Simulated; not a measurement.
# BP (F-43m): Hf_B, q = −1

One charge state (−1) of a substitutional impurity in BP (F-43m), run in a cell of 54 host atoms with 1 B taken out and 1 Hf put in.

Method: plane-wave PAW DFT, r2SCAN; relaxation and single points of a defect supercell at fixed charge in a uniform background.

### 1. The starting structure

The cell holds 54 atoms: 26 B, 27 P and 1 Hf. Cell: a = 9.623 Å, b = 9.623 Å, c = 9.623 Å, α = 60.0°, β = 60.0°, γ = 60.0°. It derives from BP (space group F-43m). Nearest the centre at fractional (0.667, 0.333, 0.667): Hf47 at 0.00 Å, P22 at 1.96 Å, P40 at 1.96 Å, P24 at 1.96 Å, P28 at 1.96 Å, B41 at 3.21 Å, B35 at 3.21 Å, B29 at 3.21 Å. The cell carries charge −1.

Structure file:

```xyz
54
Lattice="0.0000 6.8046 6.8046 6.8046 0.0000 6.8046 6.8046 6.8046 0.0000" Properties=species:S:1:pos:R:3 pbc="T T T"
B     0.0000    0.0000    0.0000
P     3.4023    3.4023    3.4023
B     2.2682    2.2682    0.0000
P     5.6705    5.6705    3.4023
B     4.5364    4.5364    0.0000
P     7.9386    7.9386    3.4023
B     2.2682    0.0000    2.2682
P     5.6705    3.4023    5.6705
B     4.5364    2.2682    2.2682
P     7.9386    5.6705    5.6705
B     6.8046    4.5364    2.2682
P    10.2068    7.9386    5.6705
B     4.5364    0.0000    4.5364
P     7.9386    3.4023    7.9386
B     6.8046    2.2682    4.5364
P    10.2068    5.6705    7.9386
B     9.0727    4.5364    4.5364
P    12.4750    7.9386    7.9386
B     0.0000    2.2682    2.2682
P     3.4023    5.6705    5.6705
B     2.2682    4.5364    2.2682
P     5.6705    7.9386    5.6705
B     4.5364    6.8046    2.2682
P     7.9386   10.2068    5.6705
B     2.2682    2.2682    4.5364
P     5.6705    5.6705    7.9386
B     4.5364    4.5364    4.5364
P     7.9386    7.9386    7.9386
B     6.8046    6.8046    4.5364
P    10.2068   10.2068    7.9386
B     4.5364    2.2682    6.8046
P     7.9386    5.6705   10.2068
B     6.8046    4.5364    6.8046
P    10.2068    7.9386   10.2068
B     9.0727    6.8046    6.8046
P    12.4750   10.2068   10.2068
B     0.0000    4.5364    4.5364
P     3.4023    7.9386    7.9386
B     2.2682    6.8046    4.5364
P     5.6705   10.2068    7.9386
B     4.5364    9.0727    4.5364
P     7.9386   12.4750    7.9386
B     2.2682    4.5364    6.8046
P     5.6705    7.9386   10.2068
B     4.5364    6.8046    6.8046
P     7.9386   10.2068   10.2068
Hf    6.8046    9.0727    6.8046
P    10.2068   12.4750   10.2068
B     4.5364    4.5364    9.0727
P     7.9386    7.9386   12.4750
B     6.8046    6.8046    9.0727
P    10.2068   10.2068   12.4750
B     9.0727    9.0727    9.0727
P    12.4750   12.4750   12.4750
```

The host's dielectric constants go in as inputs: 9.31 for the electrons alone, 9.42 with the ions, computed on the host (DFPT, PBEsol, on the r2SCAN cell), and a cell off the functional's own equilibrium shifts the ionic part.

The cell's shortest repeat is 9.6 Å.

### 2. Relaxing the atoms, r2SCAN

Each atom starts 0.05 Å or so off its site in a random direction: a symmetric start keeps its symmetry, and would miss off-centre moves and Jahn–Teller distortions. Forces are taken on a 2×2×2 shifted mesh. The cell holds 1 electron more than the neutral one, with a uniform background that keeps it neutral on the whole.

qm1.relax/input.yaml reads:

```yaml
crystal:
  lattice:
    - [0.0, 2.26818541, 2.26818541]
    - [2.26818541, 0.0, 2.26818541]
    - [2.26818541, 2.26818541, 0.0]
  atoms:
    - { symbol: B, position: [0.0, 0.0, 0.0] }
    - { symbol: P, position: [0.75, 0.75, 0.75] }
  supercell: [3, 3, 3]
  defects: [{ substitution: { at: 46, symbol: Hf } }]
total_charge: -1
basis:
  ecutwfc: 500
  xc_grid: 2
hamiltonian:
  xc: r2scan
  pseudopotentials: { kind: paw, paw: { folder: soft_1 } }
kpoints:
  mp_grid: { grid: [2, 2, 2], shift: [0.5, 0.5, 0.5] }
scf:
  occupations: { method: fixed }
  max_iter: 60
output:
  forces: true
  charged_corrections: { epsilon: 9.31, static_epsilon: 9.42 }
relax:
  f_tol: 0.02
  max_steps: 80
  random_displacement: { amplitude: 0.05, seed: 831 }
checkpoint:
  write: "../qm1.relax.run"
  compress: false
  write_wavefunctions: true
  write_every: 100000
```

Started as:

```console
$ dft run input.yaml --threads 4 --pin off --max-ram 7536MiB --backend cpu --events-out ev --progress --plain --runs-dir out
```

Numbers of over 12 decimals in the logs are rounded to 6 here.

The log of the run:

```text
[... repeated set-up lines and file paths are left out, and long positions are rounded to six places ...]
Engine: dft, aarch64-unknown-linux-gnu
Pseudopotentials: kind: paw
Pseudopotential: B, paw, valence charge 3, recommended cutoff 500 eV (meta_gga), soft_1/B.paw
Pseudopotential: P, paw, valence charge 5, recommended cutoff 500 eV (meta_gga), soft_1/P.paw
Pseudopotential: Hf, paw, valence charge 26, recommended cutoff 500 eV (meta_gga), soft_1/Hf.paw
Functional definition: r2SCAN
  parameter k0 = 0.174
  parameter k1 = 0.065
  parameter a1 = 4.9479
  exchange = r2scan_x(k0 = k0, k1 = k1, a1 = a1)
  correlation = r2scan_c
Crystal: 54 atoms, lattice volume = 630.129 Å³
Basis set: ecut = 500 eV, 16049 PW (Γ), exchange–correlation on 144×144×144 points (8 copies of the dense FFT grid, shifted against one another)
Bands: 174, of which v1, the nominal top of the filled ones, is band 120 counted from 1 (119 counted from 0)
Symmetry: 1 space group operations
k-points: 4 of 8 (time reversal used)
Non-local potential: B, projectors of the file, l = 0: 2, l = 1: 2, l = 2: 1
Non-local potential: P, projectors of the file, l = 0: 2, l = 1: 2, l = 2: 1
Non-local potential: Hf, projectors of the file, l = 0: 3, l = 1: 2, l = 2: 2, l = 3: 3
PAW form: soft (Blöchl's): semilocal exchange-correlation on the pseudo side does not see the compensation charge
PAW frozen core: B, regenerated for the run's functional (the file was generated under x = pbe(κ = 0.804, μ = 0.219515), c = pbe(β = 0.066725))
PAW frozen core: P, regenerated for the run's functional (the file was generated under x = pbe(κ = 0.804, μ = 0.219515), c = pbe(β = 0.066725))
PAW frozen core: Hf, regenerated for the run's functional (the file was generated under x = pbe(κ = 0.804, μ = 0.219515), c = pbe(β = 0.066725))
PAW one-centre angular grid: B, 302 points (default); XC on 223 of its mesh's 2233 points in the sphere
PAW one-centre angular grid: P, 302 points (default); XC on 160 Gauss nodes
PAW one-centre angular grid: Hf, 974 points (default); XC on 224 Gauss nodes
Initial density: superposition of atomic densities (chi_scale 0.1, normalization cell, long waves kept (reshape's long-wave potential 0.21 eV rms))
Initial wavefunctions: pseudopotential atomic-orbital guess
Functional: x = r2scan, c = r2scan; τ floored in thin density (d = 2e-4 eV/Å³)
SCF iter   1: F=—  HF=-40331.584692 eV  |F-HF|=—  |Δ(HF+E_count)|=         —  Δρ=1.04e-1  dr2=1.82e2  dr2_τ=1.11e1  ethr=3.10e-3  ⟨swp⟩=6.0  Hψ=2730  notcnv=0  defer=208
preconditioner: auto → Resta (q_TF=auto, 2.323 Å⁻¹)  ε∞=4.3  [insulator: Δε(μ)=0.081 eV  Ē_g=12.361 eV  n_scr=136 (ndim 8)  ℏωp=22.5 eV  f_vac=0.000  ε∞_Penn≈4.3]
SCF iter   2: F=—  HF=-40302.795126 eV  |F-HF|=—  |Δ(HF+E_count)|=    2.88e1  Δρ=4.94e-2  dr2=1.68e1  dr2_τ=4.90e0  ethr=3.10e-3  ⟨swp⟩=5.2  Hψ=1549  notcnv=0  defer=206
SCF iter   3: F=—  HF=-40301.269737 eV  |F-HF|=—  |Δ(HF+E_count)|=    1.53e0  Δρ=2.78e-2  dr2=5.27e0  dr2_τ=2.59e-1  ethr=3.10e-3  ⟨swp⟩=3.0  Hψ=1655  notcnv=0  defer=203
SCF iter   4: F=—  HF=-40300.212065 eV  |F-HF|=—  |Δ(HF+E_count)|=    1.06e0  Δρ=1.17e-2  dr2=8.44e-1  dr2_τ=2.95e-2  ethr=2.19e-3  ⟨swp⟩=2.8  Hψ=1228  notcnv=0  defer=199
SCF iter   5: F=—  HF=-40300.143020 eV  |F-HF|=—  |Δ(HF+E_count)|=   6.90e-2  Δρ=3.08e-3  dr2=6.26e-2  dr2_τ=2.02e-3  ethr=3.52e-4  ⟨swp⟩=2.0  Hψ=870  notcnv=0  defer=208
SCF iter   6: F=—  HF=-40300.150232 eV  |F-HF|=—  |Δ(HF+E_count)|=   7.21e-3  Δρ=7.43e-4  dr2=3.17e-3  dr2_τ=1.55e-4  ethr=2.61e-5  ⟨swp⟩=3.0  Hψ=1006  notcnv=0  defer=208
SCF iter   7: F=—  HF=-40300.151029 eV  |F-HF|=—  |Δ(HF+E_count)|=   7.97e-4  Δρ=2.30e-4  dr2=2.60e-4  dr2_τ=1.42e-5  ethr=1.32e-6  ⟨swp⟩=2.0  Hψ=1056  notcnv=0  defer=208
SCF iter   8: F=—  HF=-40300.151144 eV  |F-HF|=—  |Δ(HF+E_count)|=   1.15e-4  Δρ=4.72e-5  dr2=2.09e-5  dr2_τ=1.47e-6  ethr=1.08e-7  ⟨swp⟩=2.0  Hψ=989  notcnv=0  defer=208
SCF iter   9: F=-40300.151141 eV  HF=-40300.151142 eV  |F-HF|=1.20e-6  |Δ(HF+E_count)|=   1.66e-6  Δρ=1.25e-5  dr2=1.34e-6  dr2_τ=1.15e-7  ethr=4.17e-9  ⟨swp⟩=6.0  Hψ=2173  notcnv=0
SCF 1 converged in 9 iterations: F = -40300.151141 eV  dr2 = 1.34e-6
  greatest PAW one-centre occupation: 0.997 electrons in one spin orbital (limit 2), on the Hf atom at site 46 (counted from 0), in its partial waves of l = 0
relax step   1: F+E_penalty+E_count = -40300.15114105 eV  Δ(F+E_penalty+E_count) = +0.000e0 eV  max|allowed force component| = 8.948e0 eV/Å  Δτ_max = 0.0000 Å  (9 SCF iters, dr2 threshold 1.00e-5 eV, accepted)
[... the SCF cycles and remarks between the steps are left out from here to the last step ...]
relax step   2: F+E_penalty+E_count = -40307.72598508 eV  Δ(F+E_penalty+E_count) = -7.575e0 eV  max|allowed force component| = 3.645e0 eV/Å  Δτ_max = 0.1949 Å  (7 SCF iters, dr2 threshold 1.00e-4 eV, accepted)
relax step   3: F+E_penalty+E_count = -40309.67865239 eV  Δ(F+E_penalty+E_count) = -1.953e0 eV  max|allowed force component| = 2.851e0 eV/Å  Δτ_max = 0.1751 Å  (7 SCF iters, dr2 threshold 1.00e-4 eV, accepted)
relax step   4: F+E_penalty+E_count = -40310.32467883 eV  Δ(F+E_penalty+E_count) = -6.460e-1 eV  max|allowed force component| = 3.097e-1 eV/Å  Δτ_max = 0.1746 Å  (7 SCF iters, dr2 threshold 1.00e-4 eV, accepted)
relax step   5: F+E_penalty+E_count = -40310.38203365 eV  Δ(F+E_penalty+E_count) = -5.735e-2 eV  max|allowed force component| = 1.837e-1 eV/Å  Δτ_max = 0.0846 Å  (7 SCF iters, dr2 threshold 6.00e-6 eV, accepted)
relax step   6: F+E_penalty+E_count = -40310.48467092 eV  Δ(F+E_penalty+E_count) = -1.026e-1 eV  max|allowed force component| = 5.697e-1 eV/Å  Δτ_max = 0.1983 Å  (8 SCF iters, dr2 threshold 2.11e-6 eV, accepted)
relax step   7: F+E_penalty+E_count = -40310.63971684 eV  Δ(F+E_penalty+E_count) = -1.550e-1 eV  max|allowed force component| = 6.633e-1 eV/Å  Δτ_max = 0.1398 Å  (6 SCF iters, dr2 threshold 1.00e-4 eV, accepted)
relax step   8: F+E_penalty+E_count = -40310.86915326 eV  Δ(F+E_penalty+E_count) = -2.294e-1 eV  max|allowed force component| = 3.789e-1 eV/Å  Δτ_max = 0.1953 Å  (6 SCF iters, dr2 threshold 1.00e-4 eV, accepted)
relax step   9: F+E_penalty+E_count = -40310.90354996 eV  Δ(F+E_penalty+E_count) = -3.440e-2 eV  max|allowed force component| = 1.959e-1 eV/Å  Δτ_max = 0.0502 Å  (5 SCF iters, dr2 threshold 4.68e-5 eV, accepted)
relax step  10: F+E_penalty+E_count = -40310.91337208 eV  Δ(F+E_penalty+E_count) = -9.822e-3 eV  max|allowed force component| = 3.416e-2 eV/Å  Δτ_max = 0.0206 Å  (5 SCF iters, dr2 threshold 1.03e-5 eV, accepted)
SCF iter   1: F=—  HF=-40310.913772 eV  |F-HF|=—  |Δ(HF+E_count)|=         —  Δρ=2.51e-4  dr2=4.18e-4  dr2_τ=9.74e-4  ethr=2.30e-6  ⟨swp⟩=5.0  Hψ=1388  notcnv=0  defer=208
SCF iter   2: F=—  HF=-40310.914137 eV  |F-HF|=—  |Δ(HF+E_count)|=   3.65e-4  Δρ=1.24e-4  dr2=6.86e-5  dr2_τ=1.90e-6  ethr=1.74e-7  ⟨swp⟩=2.2  Hψ=1217  notcnv=0  defer=208
SCF iter   3: F=—  HF=-40310.913912 eV  |F-HF|=—  |Δ(HF+E_count)|=   2.25e-4  Δρ=3.30e-5  dr2=3.96e-6  dr2_τ=1.49e-7  ethr=2.86e-8  ⟨swp⟩=2.0  Hψ=989  notcnv=0  defer=208
SCF iter   4: F=—  HF=-40310.913913 eV  |F-HF|=—  |Δ(HF+E_count)|=   1.41e-6  Δρ=9.83e-6  dr2=9.85e-7  dr2_τ=1.07e-7  ethr=1.65e-9  ⟨swp⟩=3.0  Hψ=998  notcnv=0  defer=208
SCF iter   5: F=-40310.913913 eV  HF=-40310.913913 eV  |F-HF|=6.87e-8  |Δ(HF+E_count)|=   5.39e-7  Δρ=3.82e-6  dr2=9.20e-8  dr2_τ=8.53e-9  ethr=4.17e-11  ⟨swp⟩=4.0  Hψ=2613  notcnv=0
SCF 11 converged in 5 iterations: F = -40310.913913 eV  dr2 = 9.20e-8
relax step  11: F+E_penalty+E_count = -40310.91391263 eV  Δ(F+E_penalty+E_count) = -5.406e-4 eV  max|allowed force component| = 4.997e-3 eV/Å  Δτ_max = 0.0035 Å  (5 SCF iters, accepted)
NSCF: frozen V_eff on 4 k-points
the band table was solved once a step of the walk had ended and its energy, with any forces and stress, was formed, with the checks that follow a solve (4125 applications of the Hamiltonian). They found nothing against the state; [...]
iter 1 solved again at ethr=3.84e-11 eV; its pass at ethr=3.10e-3 eV (dr2=9.22e-8 eV) is discarded
SCF iter   1: F=—  HF=-40310.913913 eV  |F-HF|=—  |Δ(HF+E_count)|=         —  Δρ=3.82e-6  dr2=9.22e-8  dr2_τ=8.56e-9  ethr=3.84e-11  ⟨swp⟩=1.0  Hψ=1948  notcnv=0
SCF iter   2: F=-40310.913913 eV  HF=-40310.913913 eV  |F-HF|=4.07e-9  |Δ(HF+E_count)|=   5.11e-9  Δρ=2.08e-6  dr2=2.37e-8  dr2_τ=2.54e-9  ethr=3.84e-11  ⟨swp⟩=5.5  Hψ=2063  notcnv=0
SCF 12 converged in 2 iterations: F = -40310.913913 eV  dr2 = 2.37e-8
NSCF: frozen V_eff on 4 k-points
the band table was solved once a step of the walk had ended and its energy, with any forces and stress, was formed, with the checks that follow a solve (2579 applications of the Hamiltonian). They found nothing against the state; [...]
SCF converged after 2 iterations
Free energy (F): -40310.913913 eV
Harris-Foulkes:  -40310.913913 eV  (|F-HF|=4.07e-9)
Internal energy: -40310.913913 eV  (E = F + TS)
E sigma→0 (E₀):  -40310.913913 eV
Fermi energy:    10.827560 eV
--- Per-component energies (eV) ---
  E_band       = 411.317263
  E_kinetic    = 3668.934318
  E_local      = -11586.088165  (includes V_loc(G=0)·N_el)
  E_nonlocal   = 1103.842982
  E_hartree    = 5316.275225
  E_xc         = -2982.076691
  E_vxc        = -3213.199783  (∫ρ·V_xc dr)
  E_paw        = -25076.264607  (= ΣΔE_a)
  E_vpaw       = -342.196511  (= ΣTr[D̂ρ^β])
  E_aug_tail   = 0.000094  (compensation charges beyond the density's cutoff)
  E_vtau       = 147.465343  (kinetic-family band-sum trace: ∫τ·v_τ [+ j·A + Jᵃ·Aᵃ] dr)
  E_ewald      = -10752.926384
  E_core_change = -2.610684  (= ΣΔE_core)
  E_smearing   = -0.000000  (= −TS)
  E_closure    = -0.000000  (closes the sum)
  E_deformation_potential = -16.936613  (in the stress; not in F)
  Σ components = -40310.913913   (vs F -40310.913913, Δ=0.00e0)
--- Forces (eV/Å), atoms counted from 1 ---
  atom   1  B     -0.00074214    -0.00088878     0.00020944
  atom   2  P     -0.00080814     0.00266540     0.00045202
  [... 19 atoms left out ...]
  atom  22  P      0.00077793    -0.00153822    -0.00132665
  [... 1 atom left out ...]
  atom  24  P      0.00354306    -0.00054044    -0.00419634
  atom  25  B     -0.00107463    -0.00115171     0.00127541
  [... 2 atoms left out ...]
  atom  28  P      0.00188963    -0.00366906    -0.00112088
  atom  29  B     -0.00225703    -0.00003167     0.00024550
  [... 5 atoms left out ...]
  atom  35  B     -0.00068770     0.00063089    -0.00067522
  [... 4 atoms left out ...]
  atom  40  P     -0.00259103    -0.00115098     0.00062674
  atom  41  B      0.00170217    -0.00060933     0.00105066
  [... 3 atoms left out ...]
  atom  45  B      0.00018861    -0.00030876    -0.00278276
  [... 1 atom left out ...]
  atom  47  Hf    -0.00139211    -0.00025198    -0.00073568
  [... 7 atoms left out ...]
  max |Σ_I F_I| component: 3.35e-3 eV/Å
--- Charged-cell corrections in eV (Makov–Payne, q = -1.000 e, ε = 9.420) ---
  F (periodic)     = -40310.913913  (uncorrected; the corrections below are reported, never added to it)
  E_corr1          = +0.257494  (monopole, q²α_M/2εL)
  F Makov-Payne    = -40310.656419  (F + E_corr1; no measured alignment; for a localised charge, not one spread in a band: unchecked)
  no potential alignment in this run, which stands beside a crystal: run the host's input off dft write-host-input, and read the two finished runs by dft place-levels (neither reads a slab, a wire or a sheet, whose cell leaves a vacuum)
--- Band table (eV) ---
  k-point 0: bands = ["-52.9463", "-21.2130", "-21.2129", "-21.0554", [... 166 left out ...] "16.2986", "16.2987", "16.5494", "16.5496"]
  k-point 1: bands = ["-52.9463", "-21.2130", "-21.2129", "-21.0554", [... 166 left out ...] "16.0516", "16.1197", "16.2622", "16.2689"]
  [... further k-points left out ...]
--- Relaxed structure (11 steps of the walk, 11 accepted, 0 SCFs on fresh bases) ---
  F+E_penalty+E_count = -40310.91391263 eV   max|allowed force component| = 4.997e-3 eV/Å
  atoms:
    - { symbol: B, position: [0.001355, 0.001343, 0.001581] }
    - { symbol: P, position: [0.250320, 0.252067, 0.250548] }
    [... 19 atoms left out ...]
    - { symbol: P, position: [0.539388, 0.205850, 0.539573] }
    [... 1 atom left out ...]
    - { symbol: P, position: [0.581142, 0.247578, 0.931889] }
    - { symbol: B, position: [0.333391, 0.333926, 0.004656] }
    [... 2 atoms left out ...]
    - { symbol: P, position: [0.581120, 0.598199, 0.581327] }
    - { symbol: B, position: [0.322811, 0.339039, 0.672764] }
    [... 5 atoms left out ...]
    - { symbol: B, position: [0.333382, 0.670923, 0.667676] }
    [... 4 atoms left out ...]
    - { symbol: P, position: [0.931692, 0.247591, 0.581351] }
    - { symbol: B, position: [0.672549, -0.010709, 0.672762] }
    [... 3 atoms left out ...]
    - { symbol: B, position: [0.672554, 0.339039, 0.323005] }
    [... 1 atom left out ...]
    - { symbol: Hf, position: [0.636010, 0.302543, 0.636208] }
    [... 7 atoms left out ...]
```

The job ended after 9 min (4 threads of Arm Neoverse N1, shared host; peak memory 3.2 GiB).

The steps of the relaxation:

| step | energy less that of the first step (eV) | largest force component (eV/Å) |
| --- | --- | --- |
| 1 | 0.0000 | 8.9483 |
| 2 | -7.5748 | 3.6449 |
| 3 | -9.5275 | 2.8514 |
| 4 | -10.1735 | 0.3097 |
| 5 | -10.2309 | 0.1837 |
| 6 | -10.3335 | 0.5697 |
| 7 | -10.4886 | 0.6633 |
| 8 | -10.7180 | 0.3789 |
| 9 | -10.7524 | 0.1959 |
| 10 | -10.7622 | 0.0342 |
| 11 | -10.7628 | 0.0050 |

The atoms that moved most (Å, from the sites as typed, ahead of the random displacement):

```csv
atom,dx,dy,dz,length
P22,-0.598,-0.598,-0.598,1.036
Hf47,-0.417,-0.417,-0.417,0.722
P28,0.087,-0.030,0.088,0.127
P40,-0.030,0.087,0.087,0.127
P24,0.087,0.087,-0.030,0.127
B45,-0.031,-0.032,0.080,0.092
B29,0.080,-0.031,-0.031,0.092
B41,-0.031,0.080,-0.031,0.092
```

The largest force component ends at 0.0050 eV/Å, within the tolerance of 0.02 eV/Å. The energy fell by 10.76 eV, counted from the randomly displaced start.

Neighbours of Hf47 at the end:

| atom | distance (Å) |
| --- | --- |
| P22 | 2.278 |
| P28 | 2.434 |
| P24 | 2.434 |
| P40 | 2.435 |
| B29 | 2.708 |
| B45 | 2.709 |
| B41 | 2.709 |
| B51 | 3.318 |
| B9 | 3.318 |
| B35 | 3.318 |
| B25 | 3.318 |
| B5 | 3.318 |
| B37 | 3.318 |

Among the atoms that came to bonding distance: P22–P4 2.47 Å (from 3.21); P22–P20 2.47 Å (from 3.21); P22–P34 2.47 Å (from 3.21).

(Part 1 of 2 ends here.)

[Logs are printed without paths, hosts, clocks, repeated set-up lines and the standing remarks that a program may print on its own settings, such as how far it seeks lower states.]

[Hosts, paths, dates, database ids (printed as entryN), source tags and the programs' standing remarks are cut or masked in the printed files.]

[A defect's name tells the site on which it was built; relaxed atoms can leave that site.]

[For some hosts the program warned that the k-mesh of the response run may be too coarse for force constants and the static dielectric constant; such warnings are not shown here.]
